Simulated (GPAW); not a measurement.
# GaN (F-43m): changed settings of a GW run in GPAW

What do changed inputs do to GW on GaN (F-43m)?

Main program and level: GPAW 26.7.0; PBE and many-body steps on it, plane waves.

## 1. Set-up

The structure is cubic, space group F-43m (No. 216). Conventional cell: a = 4.507 Å, b = 4.507 Å, c = 4.507 Å, α = 90.00°, β = 90.00°, γ = 90.00°. Ga has 4 N at 1.95 Å nearest. Nearest to N lie 4 Ga at 1.95 Å. Farther neighbours and most contacts between anions are not listed.

As a file:

```cif
data_structure
_symmetry_space_group_name_H-M 'P 1'
_symmetry_Int_Tables_number 1
_cell_length_a 3.1869
_cell_length_b 3.1869
_cell_length_c 3.1869
_cell_angle_alpha 60.000
_cell_angle_beta 60.000
_cell_angle_gamma 60.000
_cell_volume 22.89
loop_
_atom_site_label
_atom_site_type_symbol
_atom_site_fract_x
_atom_site_fract_y
_atom_site_fract_z
_atom_site_occupancy
Ga1 Ga 0.00000 0.00000 0.00000 1
N2 N 0.75000 0.75000 0.75000 1
```

The cell and positions are those that the Materials Project relaxed with its own functionals (PBE, PBE+U or r2SCAN), kept fixed. This is not the form that GaN usually takes at ambient conditions.

## 2. Base

This step: GPAW 26.7.0; G0W0 on PBE, plane waves, PAW.

G0W0 replaces the xc potential by the self-energy, built once from these orbitals. Only a window of levels is corrected, while the sums run over the empty bands that the input names.

File run.py:

```python
import json
import numpy as np
from gpaw.mpi import world
from gpaw.response.g0w0 import G0W0

gw = G0W0('full.gpw',
    filename='gw',
    kpts=[0],
    bands=(2, 6),
    ecut=105,
    nbands=55,
    integrate_gamma='WS',
    ppa=True)
gw.calculate()
res = {mode: {k: v for k, v in r.items() if k != 'sigma_eskwn'}
       for mode, r in gw.all_results.items()}

if world.rank == 0:
    with open('result.json', 'w') as f:
        json.dump(res, f, default=lambda x: x.tolist())
```

Run with:

```bash
mpirun -n 4 gpaw python run.py
```

Numbers of over 12 decimals in the logs are rounded to 6 here.

What it wrote:

```text
Using integrator: PointIntegrator
FrequencyGridDescriptor(from 0.000+0.000j to 0.000+27.211j eV, 2 points)
Nonperiodic BCs:  [False False False]
Using integrator: PointIntegrator
FrequencyGridDescriptor(from 0.000+0.000j to 0.000+27.211j eV, 2 points)
Nonperiodic BCs:  [False False False]
  ___  _ _ _
 |   || | | |
 | | || | | |
 |__ ||_____|
 |___|

BZ k-points: Symmetries present (total): 24

  [... matrices ...]
216 k-points: 6 x 6 x 6 Monkhorst-Pack grid + [1/12,1/12,1/12]
16 k-points in the irreducible part of the Brillouin zone
       k-points in crystal coordinates                weights
   0:     0.00000000    0.00000000    0.00000000          1/216
   1:     0.16666667    0.16666667    0.00000000          6/216
   2:     0.16666667    0.16666667    0.16666667          8/216
   3:     0.33333333    0.16666667    0.16666667         12/216
   4:     0.33333333    0.33333333   -0.33333333         12/216
   5:     0.33333333    0.33333333    0.00000000          6/216
   6:     0.33333333    0.33333333    0.16666667         24/216
   7:     0.33333333    0.33333333    0.33333333          8/216
   8:     0.50000000    0.33333333   -0.33333333         24/216
   9:     0.50000000    0.33333333   -0.16666667         12/216
          ...
  15:     0.50000000    0.50000000    0.50000000          4/216

Distributing spins, k-points and bands (1 x 1 x 4) over 4 processes
Number of blocks: 1

Quasi particle states:
k-points (IBZ indices): [0]
Band range: (2, 6)
  [... matrices ...]
Computational parameters:
Plane wave cut-off: 105 eV
Number of bands: 55
Coulomb cutoff: None
Broadening: 0.1 eV

fxc modes: GW
Kernel: RPA
Using Godby-Needs plasmon-pole approximation:
  Fitting energy: i*E0, E0 = 1.000 Hartree
Summing all q:

Calculating screened Coulomb potential
No Coulomb truncation
FrequencyGridDescriptor(from 0.000+0.000j to 0.000+27.211j eV, 2 points)
Removing empty qpoint cache files...

Calculating chi0 body with:
    Ground state adapter containing:
    Number of spins: 1
    Number of kpoints: 216
    Number of irreducible kpoints: 16
    Number of completely occupied states: 4
    Number of partially occupied states: 4
    Occupied states memory: 0.48828125 M / cpu

    Linear response parametrization:
    q_c: [1.3877787807814457e-17, 1.3877787807814457e-17, 1.3877787807814457e-17]
    Number of frequency points: 2
    Planewave cutoff: 105.0
    Number of bands: 55
    Number of planewaves: 59
    Broadening (eta): 1e-06
    comm.size: 4
    kncomm.size: 4
    blockcomm.size: 1

    Memory estimate of potentially large arrays:
        chi0_wGG: 0.106232 M / cpu
Integrating chi0 body.

Symmetries of q_c:
    Direct symmetries (Uq -> q): 24
    Indirect symmetries (TUq -> q): 24
In total 48 allowed symmetries.

  [... matrices ...]
16 groups of equivalent kpoints. 92.592593% reduction.

Integral kind: response function
Integrating chi0 head and wings.

Symmetries of q_c:
    Direct symmetries (Uq -> q): 24
    Indirect symmetries (TUq -> q): 24
In total 48 allowed symmetries.

  [... matrices ...]
16 groups of equivalent kpoints. 92.592593% reduction.

Integral kind: response function wings

Calculating chi0 body with:
    Ground state adapter containing:
    Number of spins: 1
    Number of kpoints: 216
    Number of irreducible kpoints: 16
    Number of completely occupied states: 4
    Number of partially occupied states: 4
[... the further q-points ...]

Results:
f:      Occupation numbers
eps:     KS-eigenvalues [eV]
vxc:     KS vxc [eV]
exx:     Exact exchange [eV]
sigma:   Self-energies [eV]
dsigma:  Self-energy derivatives
Z:       Renormalization factors
qp:      QP-energies [eV]

k-point 0 (0): (0.000, 0.000, 0.000)                GW
band       f     eps     vxc     exx   sigma  dsigma       Z      qp
                                                                   GW
   2   1.000   6.408 -18.997 -22.329   2.849  -0.275   0.784   6.029
   3   1.000   6.408 -18.997 -22.329   2.849  -0.275   0.784   6.029
   4   0.000   8.212 -15.688 -11.478  -3.041  -0.226   0.816   9.166
   5   0.000  16.801 -13.883  -7.963  -4.508  -0.213   0.825  17.965
```

Elapsed: 21 s, on 4 MPI ranks of Arm Neoverse V1, shared host; peak memory 1.1 GiB.

This step gave:

```yaml
g0w0_gap_on_the_points_computed: 3.136 eV
least_direct_g0w0_gap_on_the_computed_points: 3.136 eV
z_at_the_valence_top: 0.7843
z_at_the_conduction_bottom: 0.8159
starting_gap_on_the_mesh: 1.804 eV
k_of_the_valence_top: 0, 0, 0
k_of_the_conduction_bottom: 0, 0, 0
```

The gap on the mesh goes from 1.80 eV to 3.14 eV, a correction of +1.33 eV.

## 3. Low response cutoff

Edit run.py of step 2 so:

```diff
@@ -9,4 +9,4 @@
     bands=(2, 6),
-    ecut=105,
-    nbands=55,
+    ecut=10,
+    nbands=86,
     integrate_gamma='WS',
```

Run with:

```bash
mpirun -n 4 gpaw python run.py
```

What it wrote:

```text
Using integrator: PointIntegrator
FrequencyGridDescriptor(from 0.000+0.000j to 0.000+27.211j eV, 2 points)
Nonperiodic BCs:  [False False False]
Using integrator: PointIntegrator
FrequencyGridDescriptor(from 0.000+0.000j to 0.000+27.211j eV, 2 points)
Nonperiodic BCs:  [False False False]
  ___  _ _ _
 |   || | | |
 | | || | | |
 |__ ||_____|
 |___|

BZ k-points: Symmetries present (total): 24

  [... matrices ...]
216 k-points: 6 x 6 x 6 Monkhorst-Pack grid + [1/12,1/12,1/12]
16 k-points in the irreducible part of the Brillouin zone
       k-points in crystal coordinates                weights
   0:     0.00000000    0.00000000    0.00000000          1/216
   1:     0.16666667    0.16666667    0.00000000          6/216
   2:     0.16666667    0.16666667    0.16666667          8/216
[...]
9:     0.50000000    0.33333333   -0.16666667         12/216
          ...
  15:     0.50000000    0.50000000    0.50000000          4/216

Distributing spins, k-points and bands (1 x 1 x 4) over 4 processes
Number of blocks: 1

Quasi particle states:
k-points (IBZ indices): [0]
Band range: (2, 6)
  [... matrices ...]
Computational parameters:
Plane wave cut-off: 10 eV
Number of bands: 86
Coulomb cutoff: None
Broadening: 0.1 eV

fxc modes: GW
Kernel: RPA
Using Godby-Needs plasmon-pole approximation:
  Fitting energy: i*E0, E0 = 1.000 Hartree
Summing all q:

Calculating screened Coulomb potential
No Coulomb truncation
FrequencyGridDescriptor(from 0.000+0.000j to 0.000+27.211j eV, 2 points)
Removing empty qpoint cache files...

Calculating chi0 body with:
    Ground state adapter containing:
    Number of spins: 1
    Number of kpoints: 216
    Number of irreducible kpoints: 16
    Number of completely occupied states: 4
    Number of partially occupied states: 4
    Occupied states memory: 0.48828125 M / cpu

    Linear response parametrization:
    q_c: [1.3877787807814457e-17, 1.3877787807814457e-17, 1.3877787807814457e-17]
    Number of frequency points: 2
    Planewave cutoff: 10.0
    Number of bands: 86
    Number of planewaves: 1
    Broadening (eta): 1e-06
    comm.size: 4
    kncomm.size: 4
    blockcomm.size: 1

    Memory estimate of potentially large arrays:
        chi0_wGG: 3.0517578125e-05 M / cpu
Integrating chi0 body.

Symmetries of q_c:
    Direct symmetries (Uq -> q): 24
    Indirect symmetries (TUq -> q): 24
In total 48 allowed symmetries.

  [... matrices ...]
16 groups of equivalent kpoints. 92.592593% reduction.

Integral kind: response function
Integrating chi0 head and wings.

Symmetries of q_c:
    Direct symmetries (Uq -> q): 24
    Indirect symmetries (TUq -> q): 24
In total 48 allowed symmetries.

  [... matrices ...]
16 groups of equivalent kpoints. 92.592593% reduction.

Integral kind: response function wings

Calculating chi0 body with:
    Ground state adapter containing:
    Number of spins: 1
    Number of kpoints: 216
    Number of irreducible kpoints: 16
    Number of completely occupied states: 4
    Number of partially occupied states: 4
[... the further q-points ...]

Results:
f:      Occupation numbers
eps:     KS-eigenvalues [eV]
vxc:     KS vxc [eV]
exx:     Exact exchange [eV]
sigma:   Self-energies [eV]
dsigma:  Self-energy derivatives
Z:       Renormalization factors
qp:      QP-energies [eV]

k-point 0 (0): (0.000, 0.000, 0.000)                GW
band       f     eps     vxc     exx   sigma  dsigma       Z      qp
                                                                   GW
   2   1.000   6.408 -18.997 -22.329   2.884  -0.180   0.848   6.028
   3   1.000   6.408 -18.997 -22.329   2.884  -0.180   0.848   6.028
   4   0.000   8.212 -15.688 -11.478  -2.790  -0.172   0.853   9.423
   5   0.000  16.801 -13.883  -7.963  -3.760  -0.184   0.845  18.625
```

It took 30 s on 4 MPI ranks; peak memory 0.94 GiB.

Numbers from this step:

- G0W0 gap on the points computed: 3.395 eV
- least direct G0W0 gap on the computed points: 3.395 eV
- Z at the valence top: 0.8477
- Z at the conduction bottom: 0.8529
- starting gap on the mesh: 1.804 eV
- k of the valence top: 0, 0, 0
- k of the conduction bottom: 0, 0, 0

## 4. More bands than the file holds

Edit run.py of step 3 so:

```diff
@@ -9,4 +9,4 @@
     bands=(2, 6),
-    ecut=10,
-    nbands=86,
+    ecut=140,
+    nbands=1050,
     integrate_gamma='WS',
```

Run with:

```bash
mpirun -n 4 gpaw python run.py
```

What it wrote:

```text
Using integrator: PointIntegrator
FrequencyGridDescriptor(from 0.000+0.000j to 0.000+27.211j eV, 2 points)
Nonperiodic BCs:  [False False False]
Using integrator: PointIntegrator
FrequencyGridDescriptor(from 0.000+0.000j to 0.000+27.211j eV, 2 points)
Nonperiodic BCs:  [False False False]
  ___  _ _ _
 |   || | | |
 | | || | | |
 |__ ||_____|
 |___|

BZ k-points: Symmetries present (total): 24

  [... matrices ...]
216 k-points: 6 x 6 x 6 Monkhorst-Pack grid + [1/12,1/12,1/12]
16 k-points in the irreducible part of the Brillouin zone
       k-points in crystal coordinates                weights
   0:     0.00000000    0.00000000    0.00000000          1/216
   1:     0.16666667    0.16666667    0.00000000          6/216
   2:     0.16666667    0.16666667    0.16666667          8/216
[...]
9:     0.50000000    0.33333333   -0.16666667         12/216
          ...
  15:     0.50000000    0.50000000    0.50000000          4/216

Distributing spins, k-points and bands (1 x 1 x 4) over 4 processes
Number of blocks: 1

Quasi particle states:
k-points (IBZ indices): [0]
Band range: (2, 6)
  [... matrices ...]
Computational parameters:
Plane wave cut-off: 140 eV
Number of bands: 1050
Coulomb cutoff: None
Broadening: 0.1 eV

fxc modes: GW
Kernel: RPA
Using Godby-Needs plasmon-pole approximation:
  Fitting energy: i*E0, E0 = 1.000 Hartree
Summing all q:

Calculating screened Coulomb potential
No Coulomb truncation
FrequencyGridDescriptor(from 0.000+0.000j to 0.000+27.211j eV, 2 points)
Removing empty qpoint cache files...

Calculating chi0 body with:
    Ground state adapter containing:
    Number of spins: 1
    Number of kpoints: 216
    Number of irreducible kpoints: 16
    Number of completely occupied states: 4
    Number of partially occupied states: 4
    Occupied states memory: 0.48828125 M / cpu

    Linear response parametrization:
    q_c: [1.3877787807814457e-17, 1.3877787807814457e-17, 1.3877787807814457e-17]
    Number of frequency points: 2
    Planewave cutoff: 140.0
    Number of bands: 1050
    Number of planewaves: 65
    Broadening (eta): 1e-06
    comm.size: 4
    kncomm.size: 4
    blockcomm.size: 1

    Memory estimate of potentially large arrays:
        chi0_wGG: 0.128937 M / cpu
Integrating chi0 body.

Symmetries of q_c:
    Direct symmetries (Uq -> q): 24
    Indirect symmetries (TUq -> q): 24
In total 48 allowed symmetries.

  [... matrices ...]
16 groups of equivalent kpoints. 92.592593% reduction.

Integral kind: response function

--- the script ended with ---
AssertionError: Increase GS-nbands or decrease chi0-nbands!
```

The job ended after 13 s (4 MPI ranks; peak memory 0.86 GiB).

The run stopped with an error after 13 s.

The program's words: AssertionError: Increase GS-nbands or decrease chi0-nbands!

The fault put into this input: more bands than the file holds.

## 5. Side by side

Times are wall times on 4 MPI ranks of Arm Neoverse V1, shared host, good to a factor of about two.

| run | mesh | bands | screening cutoff (eV) | DFT gap (eV) | gap on the mesh (eV) | direct (eV) | time |
| --- | --- | --- | --- | --- | --- | --- | --- |
| base | 6×6×6 | 55 | 105 | 1.804 | 3.136 | 3.136 | 21 s |
| low response cutoff | 6×6×6 | 86 | 10 | 1.804 | 3.395 | 3.395 | 30 s |

## 6. What came out

```yaml
base: 3.136 eV
low_response_cutoff: 3.395 eV
known_limits: not at the basis limit; no spin-orbit coupling
```

What this shows: Low response cutoff: +0.259 eV against base (keys changed: ecut_chi and nbands; the shift is their joint effect). Bands and cutoff are finite, so the gap is not at the basis limit. The miss can reach some tenths of an eV and take either sign; the mesh is an error of its own. These stock PAW sets were not made for GW; the filled d or f shell of Ga lies in the frozen core, which bears on start and correction. In the G0W0 runs levels were corrected at 1 k point alone, so a gap called «on the mesh» is the least over those, and an edge elsewhere would be missed. The many-body steps are scalar-relativistic: spin-orbit coupling is not in them.

[Paths, hosts, dates, memory and timing lines, banners, echoed tables and standing remarks are left out of the program output.]

[Logs are printed without paths, hosts, clocks, repeated set-up lines and the standing remarks that a program may print on its own settings, such as how far it seeks lower states.]

[Runs of the session that timed out or met a known fault of the program may be left out.]

[Hosts, paths, dates, database ids (printed as entryN), source tags and the programs' standing remarks are cut or masked in the printed files.]
